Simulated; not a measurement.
## Collinear magnetic orders of GaFe3N

Does GaFe3N prefer parallel or opposed moments?

Method: PBEsol; plane-wave spin-polarised DFT, collinear, default PAW files, self-consistent single point.

### Step 1. Starting point

It takes space group Pm-3m (No. 221, cubic). The conventional cell has a = 3.729 Å, b = 3.729 Å, c = 3.729 Å, α = 90.00°, β = 90.00°, γ = 90.00°. Ga has 12 Fe at 2.64 Å nearest. Nearest to Fe lie 2 N at 1.86 Å. Nearest to N lie 6 Fe at 1.86 Å. Farther neighbours and most contacts between anions are not listed.

As a file:

```
Ga Fe N
1.0
     3.72874    0.00000    0.00000
     0.00000    3.72874    0.00000
     0.00000    0.00000    3.72874
Ga Fe N
1 3 1
Direct
  0.50000 0.50000 0.50000
  0.50000 0.00000 0.00000
  0.00000 0.50000 0.00000
  0.00000 0.00000 0.50000
  0.00000 0.00000 0.00000
```

### Step 2. Order 1, typed as ferro +++

The first start has every moment pointing the same way.

Input file input.yaml:

```yaml
crystal:
  lattice:
    - [3.728742, 0.0, 0.0]
    - [0.0, 3.728742, 0.0]
    - [0.0, 0.0, 3.728742]
  atoms:
    - { symbol: Ga, position: [0.5, 0.5, 0.5] }
    - { symbol: Fe, position: [0.5, 0.0, 0.0], spin: 2.8 }
    - { symbol: Fe, position: [0.0, 0.5, 0.0], spin: 2.8 }
    - { symbol: Fe, position: [0.0, 0.0, 0.5], spin: 2.8 }
    - { symbol: "N", position: [0.0, 0.0, 0.0] }
magnetization:
  spin_polarized: true
kpoints:
  mp_grid: { grid: [10, 10, 10] }
hamiltonian:
  xc: pbesol
scf:
  occupations: { method: fermi_dirac, width: 0.1 }
  lower_state_search: "off"
checkpoint:
  write: ground.run
  compress: false
  write_wavefunctions: false
  write_every: 100000
```

Launch:

```
dft run input.yaml --threads 4 --pin off --max-ram 8192MiB --backend cpu --events-out ev --progress --plain --runs-dir out
```

Numbers of over 12 decimals in the logs are rounded to 6 here.

Log:

```text
Engine: dft, aarch64-unknown-linux-gnu
Pseudopotentials: kind: paw
Pseudopotential: Ga, paw, valence charge 13, recommended cutoff 420 eV (normal), Ga.paw
Pseudopotential: Fe, paw, valence charge 16, recommended cutoff 420 eV (normal), Fe.paw
Pseudopotential: N, paw, valence charge 5, recommended cutoff 420 eV (normal), N.paw
Functional definition: PBEsol
  exchange = pbesol_x
  correlation = pbesol_c
Crystal: 5 atoms, lattice volume = 51.843 Å³
Basis set: ecut = 420 eV, 1021 PW (Γ)
Bands: 45, of which v1, the nominal top of the filled ones, is band 33 counted from 1 (32 counted from 0)
Symmetry: 48 space group operations
Space group: Pm-3m (ITA 221), of the structure as read, at distance tolerance 3.7e-5 Å
Magnetic group: BNS 221.92 (UNI 1594), of the structure as read, at distance tolerance 3.7e-5 Å
k-points: 56 of 1000
Non-local potential: Ga, projectors of the file, l = 0: 2, l = 1: 2, l = 2: 3, l = 3: 1
Non-local potential: Fe, projectors of the file, l = 0: 3, l = 1: 2, l = 2: 3, l = 3: 1
Non-local potential: N, projectors of the file, l = 0: 2, l = 1: 2, l = 2: 1
PAW form: soft (Blöchl's): semilocal exchange-correlation on the pseudo side does not see the compensation charge
PAW frozen core: Ga, regenerated for the run's functional, and the local potential with it (the file was generated under x = pbe(κ = 0.804, μ = 0.219515), c = pbe(β = 0.066725))
PAW frozen core: Fe, regenerated for the run's functional, and the local potential with it (the file was generated under x = pbe(κ = 0.804, μ = 0.219515), c = pbe(β = 0.066725))
PAW frozen core: N, regenerated for the run's functional, and the local potential with it (the file was generated under x = pbe(κ = 0.804, μ = 0.219515), c = pbe(β = 0.066725))
PAW one-centre angular grid: Ga, 590 points (default); XC on 64 Gauss nodes
PAW one-centre angular grid: Fe, 590 points (default); XC on 64 Gauss nodes
PAW one-centre angular grid: N, 110 points (default); XC on 64 Gauss nodes
Initial density: superposition of atomic densities (chi_scale 0.1, normalization cell, long waves kept (reshape's long-wave potential 0.01 eV rms))
Starting moments: Σ|m| = 8.4 μB on 3 of 5 sites
Initial wavefunctions: pseudopotential atomic-orbital guess
Functional: x = pbesol(κ = 0.804, μ = 0.123457), c = pbesol(β = 0.046)
SCF iter   1: F=—  HF=-17469.465000 eV  |F-HF|=—  |Δ(HF+E_count)|=         —  Δρ=8.23e-2 (↑4.75e-2 ↓8.23e-2)  dr2=2.29e0  dr2_m=1.55e0  M=5.707 μB ∫|m|=6.120 μB  β_m=0.30  ethr=3.10e-3  ⟨swp⟩=5.7  Hψ=16950  notcnv=0  defer=13
preconditioner: auto → Kerker (q_TF=auto, 2.840 Å⁻¹)  [metal: Δε(μ)=0.009 eV  Ē_g=11.746 eV  σ=0.100 eV  W_gap=0.02  n_scr=18 (ndim 8)  ℏωp=33.4 eV  f_vac=0.000  D(μ)=4.16/eV (n_scr^D=56)]
spin=Collinear: Kerker preconditioning applied to the charge; magnetization (m = ρ↑ − ρ↓) channel mixes plain (no charge-response kernel on spin).
SCF iter   2: F=—  HF=-17469.328636 eV  |F-HF|=—  |Δ(HF+E_count)|=   1.36e-1  Δρ=5.17e-2 (↑5.17e-2 ↓4.46e-2)  dr2=4.10e-1  dr2_m=9.52e-1  M=5.601 μB ∫|m|=6.053 μB  β_m=0.30  ethr=3.10e-3  ⟨swp⟩=2.2  Hψ=7306  notcnv=0  defer=276
SCF iter   3: F=—  HF=-17469.446386 eV  |F-HF|=—  |Δ(HF+E_count)|=   1.18e-1  Δρ=4.27e-2 (↑4.27e-2 ↓3.41e-2)  dr2=1.95e-1  dr2_m=6.36e-1  M=5.443 μB ∫|m|=5.925 μB  β_m=0.30  ethr=6.22e-4  ⟨swp⟩=2.0  Hψ=5614  notcnv=0  defer=276
SCF iter   4: F=—  HF=-17469.502180 eV  |F-HF|=—  |Δ(HF+E_count)|=   5.58e-2  Δρ=3.04e-2 (↑3.04e-2 ↓2.85e-2)  dr2=1.55e-2  dr2_m=4.06e-1  M=5.317 μB ∫|m|=5.824 μB  β_m=0.30  ethr=2.96e-4  ⟨swp⟩=2.2  Hψ=7570  notcnv=0  defer=272
SCF iter   5: F=—  HF=-17469.561449 eV  |F-HF|=—  |Δ(HF+E_count)|=   5.93e-2  Δρ=2.48e-2 (↑2.38e-2 ↓2.48e-2)  dr2=3.98e-3  dr2_m=2.80e-1  M=5.200 μB ∫|m|=5.717 μB  β_m=0.30  ethr=2.34e-5  ⟨swp⟩=2.8  Hψ=8723  notcnv=0  defer=241
SCF iter   6: F=—  HF=-17469.599229 eV  |F-HF|=—  |Δ(HF+E_count)|=   3.78e-2  Δρ=2.06e-2 (↑2.02e-2 ↓2.06e-2)  dr2=5.06e-4  dr2_m=1.97e-1  M=5.100 μB ∫|m|=5.621 μB  β_m=0.30  ethr=6.03e-6  ⟨swp⟩=2.0  Hψ=8060  notcnv=0  defer=232
SCF iter   7: F=—  HF=-17469.624433 eV  |F-HF|=—  |Δ(HF+E_count)|=   2.52e-2  Δρ=1.79e-2 (↑1.72e-2 ↓1.79e-2)  dr2=6.74e-4  dr2_m=1.46e-1  M=5.007 μB ∫|m|=5.528 μB  β_m=0.30  ethr=7.67e-7  ⟨swp⟩=2.0  Hψ=8691  notcnv=0  defer=229
SCF iter   8: F=—  HF=-17469.641121 eV  |F-HF|=—  |Δ(HF+E_count)|=   1.67e-2  Δρ=1.55e-2 (↑1.49e-2 ↓1.55e-2)  dr2=7.91e-4  dr2_m=1.10e-1  M=4.925 μB ∫|m|=5.444 μB  β_m=0.30  ethr=7.67e-7  ⟨swp⟩=2.0  Hψ=8334  notcnv=0  defer=224
Mixer restart at iter 8: flushing history
spin-set hold released at iteration 8 (site moments contracting): the magnetisation degrees of freedom join the quasi-Newton model from the next iteration; the mixer history was flushed
SCF iter   9: F=—  HF=-17469.652525 eV  |F-HF|=—  |Δ(HF+E_count)|=   1.14e-2  Δρ=1.34e-2 (↑1.32e-2 ↓1.34e-2)  dr2=5.92e-4  dr2_m=8.37e-2  M=4.853 μB ∫|m|=5.369 μB  β_m=0.33  ethr=7.67e-7  ⟨swp⟩=2.0  Hψ=8203  notcnv=0  defer=224
SCF iter  10: F=—  HF=-17469.676804 eV  |F-HF|=—  |Δ(HF+E_count)|=   2.43e-2  Δρ=8.02e-3 (↑7.45e-3 ↓8.02e-3)  dr2=7.09e-4  dr2_m=2.81e-2  M=4.590 μB ∫|m|=5.084 μB  β_m=0.82  ethr=7.67e-7  ⟨swp⟩=2.2  Hψ=9137  notcnv=0  defer=224
SCF iter  11: F=—  HF=-17469.693169 eV  |F-HF|=—  |Δ(HF+E_count)|=   1.64e-2  Δρ=4.64e-3 (↑4.64e-3 ↓1.91e-3)  dr2=9.09e-3  dr2_m=2.70e-3  M=4.136 μB ∫|m|=4.583 μB  β_m=0.75  ethr=7.67e-7  ⟨swp⟩=2.7  Hψ=10160  notcnv=0  defer=223
SCF iter  12: F=—  HF=-17469.693048 eV  |F-HF|=—  |Δ(HF+E_count)|=   1.21e-4  Δρ=3.46e-3 (↑1.12e-3 ↓3.46e-3)  dr2=4.26e-3  dr2_m=1.69e-3  M=4.065 μB ∫|m|=4.510 μB  β_m=0.74  ethr=7.67e-7  ⟨swp⟩=2.8  Hψ=10574  notcnv=0  defer=221
SCF iter  13: F=—  HF=-17469.694587 eV  |F-HF|=—  |Δ(HF+E_count)|=   1.54e-3  Δρ=9.36e-4 (↑4.90e-4 ↓9.36e-4)  dr2=2.26e-4  dr2_m=1.65e-4  M=3.812 μB ∫|m|=4.236 μB  β_m=0.85  ethr=7.67e-7  ⟨swp⟩=2.4  Hψ=8848  notcnv=0  defer=218
SCF iter  14: F=—  HF=-17469.694900 eV  |F-HF|=—  |Δ(HF+E_count)|=   3.13e-4  Δρ=4.67e-4 (↑2.57e-4 ↓4.67e-4)  dr2=7.68e-5  dr2_m=3.25e-5  M=3.728 μB ∫|m|=4.149 μB  β_m=0.71  ethr=3.42e-7  ⟨swp⟩=2.4  Hψ=8276  notcnv=0  defer=210
SCF iter  15: F=—  HF=-17469.694866 eV  |F-HF|=—  |Δ(HF+E_count)|=   3.39e-5  Δρ=1.87e-4 (↑1.33e-4 ↓1.87e-4)  dr2=5.97e-6  dr2_m=9.80e-6  M=3.695 μB ∫|m|=4.116 μB  β_m=0.85  ethr=1.16e-7  ⟨swp⟩=2.4  Hψ=7310  notcnv=0  defer=210
SCF iter  16: F=—  HF=-17469.694882 eV  |F-HF|=—  |Δ(HF+E_count)|=   1.66e-5  Δρ=3.30e-5 (↑1.76e-5 ↓3.30e-5)  dr2=8.58e-7  dr2_m=1.22e-7  M=3.663 μB ∫|m|=4.082 μB  β_m=0.88  ethr=9.05e-9  ⟨swp⟩=2.2  Hψ=8810  notcnv=0  defer=210
SCF iter  17: F=—  HF=-17469.694882 eV  |F-HF|=—  |Δ(HF+E_count)|=   2.44e-8  Δρ=1.33e-5 (↑1.33e-5 ↓8.19e-6)  dr2=2.14e-7  dr2_m=7.07e-9  M=3.662 μB ∫|m|=4.081 μB  β_m=0.93  ethr=1.30e-9  ⟨swp⟩=2.2  Hψ=6344  notcnv=0  defer=210
SCF iter  18: F=-17469.694882 eV  HF=-17469.694882 eV  |F-HF|=1.99e-9  |Δ(HF+E_count)|=   3.63e-8  Δρ=1.81e-6 (↑1.46e-6 ↓1.81e-6)  dr2=4.09e-9  dr2_m=2.31e-10  M=3.662 μB ∫|m|=4.081 μB  ethr=1.52e-10  ⟨swp⟩=2.5  Hψ=9517  notcnv=0
SCF 1 converged in 18 iterations: F = -17469.694882 eV  dr2 = 4.09e-9
  greatest PAW one-centre occupation: 1.002 electrons in one spin orbital (limit 2), on the Fe atom at site 1 (counted from 0), in its partial waves of l = 1
SCF converged after 18 iterations
Magnetization: 3.6617 μB (34.8309 up, 31.1691 down)
Absolute magnetization: 4.0760 μB (∫|ρ↑−ρ↓|, with the PAW one-centre terms)
Spin contamination: 0.0504 ħ² per cell (⟨S²⟩ above its minimum at these occupations)
Per-site moments (μB) at R_I (Å): [(-0.081001, 1.087605), (1.167963, 0.7690530375), (1.167963, 0.7690530375), (1.167963, 0.7690530375), (-0.020275, 0.7690530375)]
Free energy (F): -17469.694882 eV
Harris-Foulkes:  -17469.694882 eV  (|F-HF|=1.99e-9)
Internal energy: -17469.499031 eV  (E = F + TS)
E sigma→0 (E₀):  -17469.596956 eV
Entropy (-TS):   -0.195852 eV (-39.170 meV/atom)
Fermi energy:    17.817397 eV
--- Per-component energies (eV) ---
  E_band       = -588.309840
  E_kinetic    = 1312.266135
  E_local      = -8208.759329  (includes V_loc(G=0)·N_el)
  E_nonlocal   = 1130.029848
  E_hartree    = 3545.997192
  E_xc         = -482.680383
  E_vxc        = -592.955988  (∫ρ·V_xc dr)
  E_paw        = -6075.805396  (= ΣΔE_a)
  E_vpaw       = -1320.882687  (= ΣTr[D̂ρ^β])
  E_aug_tail   = 0.001577  (compensation charges beyond the density's cutoff)
  E_ewald      = -8691.977355
  E_core_change = 1.428682  (= ΣΔE_core)
  E_smearing   = -0.195852  (= −TS)
  E_closure    = -0.000000  (closes the sum)
  Σ components = -17469.694882   (vs F -17469.694882, Δ=0.00e0)
```

It took 8 s on 4 threads of Arm Neoverse V1, shared host; peak memory 0.48 GiB.

In the SCF lines HF is the Harris–Foulkes energy and dr2 the Hartree energy of the density residual, in eV; the loop may stop once dr2 is under the threshold and the program's other checks hold. Hψ counts applications of the Hamiltonian.

Site moment by atom:

| atom | site moment (μB) |
| --- | --- |
| Ga1 | -0.08 |
| Fe2 | 1.17 |
| Fe3 | 1.17 |
| Fe4 | 1.17 |
| N5 | -0.02 |

The run ends ferromagnetic, with moments up to 1.17 μB.

### Step 3. Start 2: ferri ++−

Opposed moments come next; the k mesh has the same density, so that energies compare.

Edit input.yaml of step 2 so:

```diff
@@ -9,3 +9,3 @@
     - { symbol: Fe, position: [0.0, 0.5, 0.0], spin: 2.8 }
-    - { symbol: Fe, position: [0.0, 0.0, 0.5], spin: 2.8 }
+    - { symbol: Fe, position: [0.0, 0.0, 0.5], spin: -2.8 }
     - { symbol: "N", position: [0.0, 0.0, 0.0] }
@@ -25 +25,6 @@
   write_every: 100000
+output:
+  write_density: true
+  write_potential: true
+  elf: true
+  volumetric_format: npy
```

Log:

```text
[...]
Crystal: 5 atoms, lattice volume = 51.843 Å³
Basis set: ecut = 420 eV, 1021 PW (Γ)
Bands: 45, of which v1, the nominal top of the filled ones, is band 33 counted from 1 (32 counted from 0)
Symmetry: 16 space group operations
[...]
k-points: 126 of 1000
[...]
Starting moments: Σ|m| = 8.4 μB on 3 of 5 sites
[...]
SCF iter   1: F=—  HF=-17469.587197 eV  |F-HF|=—  |Δ(HF+E_count)|=         —  Δρ=7.13e-2 (↑6.94e-2 ↓7.13e-2)  dr2=2.20e0  dr2_m=1.66e0  M=2.117 μB ∫|m|=6.067 μB  β_m=0.30  ethr=3.10e-3  ⟨swp⟩=5.4  Hψ=37736  notcnv=0  defer=123
[...]
SCF iter  29: F=-17469.682972 eV  HF=-17469.682972 eV  |F-HF|=1.45e-9  |Δ(HF+E_count)|=   2.52e-9  Δρ=9.05e-7 (↑8.49e-7 ↓9.05e-7)  dr2=1.55e-9  dr2_m=1.18e-11  M=1.836 μB ∫|m|=3.553 μB  ethr=7.08e-11  ⟨swp⟩=1.0  Hψ=23179  notcnv=0
SCF 1 converged in 29 iterations: F = -17469.682972 eV  dr2 = 1.55e-9
[...]
SCF converged after 29 iterations
an eigenvalue changed by more than its tolerance at an iteration that met the thresholds in force, so the SCF went on 1 time: the last check found none over its tolerance
Magnetization: 1.8365 μB (33.9182 up, 32.0818 down)
Absolute magnetization: 3.5539 μB (∫|ρ↑−ρ↓|, with the PAW one-centre terms)
[...]
Per-site moments (μB) at R_I (Å): [(-0.039340, 1.087605), (1.192423, 0.7690530375), (1.192423, 0.7690530375), (-0.620933, 0.7690530375), (-0.019785, 0.7690530375)]
Free energy (F): -17469.682972 eV
[...]
Internal energy: -17469.505462 eV  (E = F + TS)
E sigma→0 (E₀):  -17469.594217 eV
Entropy (-TS):   -0.177510 eV (-35.502 meV/atom)
Fermi energy:    17.751565 eV
[...]
--- Band table (eV; the first three rows and the last of 252) ---
  k-point 0 ↑: bands = [... 29 lower, 16.4831, 16.8666, 17.3157, 17.4860, 17.9893, 18.0191, 18.0191, 19.8339, ... 8 higher]
  k-point 1 ↑: bands = [... 29 lower, 16.4839, 16.7510, 17.2921, 17.4862, 17.9226, 18.0367, 18.0367, 19.5991, ... 8 higher]
  k-point 2 ↑: bands = [... 29 lower, 16.3631, 16.4850, 17.2293, 17.4865, 17.7243, 18.0902, 18.0902, 19.5842, ... 8 higher]
  k-point 125 ↓: bands = [... 29 lower, 16.4738, 16.4738, 17.4762, 18.0727, 18.3884, 18.5174, 18.5174, 20.0980, ... 8 higher]
```

The job ended after 27 s (4 threads; peak memory 0.68 GiB; 1.8 min of CPU time).

Site moment by atom:

```
atom  site moment (μB)
 Ga1             -0.04
 Fe2              1.19
 Fe3              1.19
 Fe4             -0.62
  N5             -0.02
```

The run ends ferrimagnetic, with moments up to 1.19 μB, 2.38 meV an atom above the first run in free energy.

Spin density in the ac plane at fractional y = 0.000, with atoms of Fe and N within 0.2 Å of it.

Values in e/Å³, 14 rows by 14 columns, each cell a mean:
```
 0.1  0.0  0.0  0.0  0.1  0.4  1.5  2.1  1.1  0.3  0.0  0.0  0.0  0.0
 0.1  0.0  0.0  0.0  0.1  0.2  0.6  0.8  0.5  0.2  0.0  0.0  0.0  0.0
 0.0  0.0  0.0  0.0  0.0  0.1  0.2  0.2  0.1  0.1  0.0  0.0  0.0  0.0
 0.0  0.0  0.0  0.0  0.0  0.0  0.0  0.0  0.0  0.0  0.0  0.0  0.0  0.0
-0.2 -0.2 -0.1  0.0  0.0  0.0  0.0  0.0  0.0  0.0  0.0  0.0 -0.1 -0.2
-0.9 -0.6 -0.2  0.0  0.0  0.0  0.0  0.0  0.0  0.0  0.0 -0.1 -0.3 -0.7
-1.6 -0.9 -0.3 -0.1  0.0  0.0  0.0  0.0  0.0  0.0  0.0 -0.1 -0.4 -1.1
-1.2 -0.7 -0.2 -0.1  0.0  0.0  0.0  0.0  0.0  0.0  0.0 -0.1 -0.3 -0.8
-0.3 -0.2 -0.1  0.0  0.0  0.0  0.0  0.0  0.0  0.0  0.0  0.0 -0.1 -0.3
 0.0  0.0  0.0  0.0  0.0  0.0  0.0  0.0  0.0  0.0  0.0  0.0  0.0  0.0
 0.0  0.0  0.0  0.0  0.0  0.1  0.1  0.1  0.1  0.0  0.0  0.0  0.0  0.0
 0.0  0.0  0.0  0.0  0.1  0.2  0.5  0.5  0.4  0.1  0.0  0.0  0.0  0.0
 0.1  0.0  0.0  0.0  0.1  0.4  1.3  1.8  1.0  0.2  0.0  0.0  0.0  0.0
 0.0 -0.1  0.0  0.0  0.0  0.4  2.0  3.0  1.4  0.2  0.0  0.0  0.0  0.0
```
Columns run along a (3.7 Å), rows up along c (3.7 Å). Atoms in or near the plane, at fractional coordinates: Fe at (0.50, 0.00), Fe at (0.00, 0.50), N at (0.00, 0.00).

Valence density in the ac plane at fractional y = 0.000, with atoms of Fe and N within 0.2 Å of it. It is the smooth field of the valence electrons, not physical close to the nuclei.

Values in e/Å³, 14 rows by 14 columns, each cell a mean:
```
 3  3  2  1  1  6 17 22 13  4  1  1  2  3
 2  2  1  1  1  2  6  8  5  2  1  1  1  2
 1  1  1  0  0  1  1  2  1  1  0  0  1  1
 1  1  1  0  0  0  0  0  0  0  0  0  1  1
 5  3  1  0  0  0  0  0  0  0  0  1  2  4
18 11  4  1  0  0  0  0  0  0  0  1  5 13
31 19  6  1  0  0  0  0  0  0  0  2  8 22
23 14  5  1  0  0  0  0  0  0  0  1  6 17
 8  5  2  0  0  0  0  0  0  0  0  1  2  6
 2  1  1  0  0  0  0  0  0  0  0  0  1  1
 1  1  1  0  0  0  1  1  1  0  0  0  1  1
 2  2  1  1  1  2  5  6  4  1  1  1  1  2
 3  3  2  1  1  5 14 19 11  3  1  1  2  3
 4  3  2  1  2  8 23 31 18  5  1  1  2  3
```
Columns run along a (3.7 Å), rows up along c (3.7 Å). Atoms in or near the plane, at fractional coordinates: Fe at (0.50, 0.00), Fe at (0.00, 0.50), N at (0.00, 0.00).

ELF in the ac plane at fractional y = 0.000, with atoms of Fe and N within 0.2 Å of it. It is the smooth field of the valence electrons, not physical close to the nuclei.

Ten even steps from '_' (0.09) to '@' (0.86), each cell a mean:
```
::**%%==..==%%%%##--..**%%++
%%%%##--..::++++==....++%%%%
**++==::....::::..__..--++**
........::..........::......
==--....::::....::::....::--
%%**--....::::::::::....==##
@@%%==......::::::..__::++%%
@@##==....::::::::....::++%%
++==::....::::::::::....::==
::......::........::::......
====--::..............::--==
%%%%##--__::==++--....==##%%
==**%%==..==##%%**--..++%%**
__==%%==::++@@@@%%==..**%%::
```
Columns run along a (3.7 Å), rows up along c (3.7 Å). Atoms in or near the plane, at fractional coordinates: Fe at (0.50, 0.00), Fe at (0.00, 0.50), N at (0.00, 0.00).

(Continued in part 2 of 2.)

[Logs and program files are shortened in this print: banners, set-up blocks, solver, clock and traceback lines can be left out without a mark of their own.]

[Logs are printed without paths, hosts, clocks, repeated set-up lines and the standing remarks that a program may print on its own settings, such as how far it seeks lower states.]

[Hosts, paths, dates, database ids (printed as entryN), source tags and the programs' standing remarks are cut or masked in the printed files.]

[Where a cell is said to come from a database of computed structures, the database is the Materials Project.]
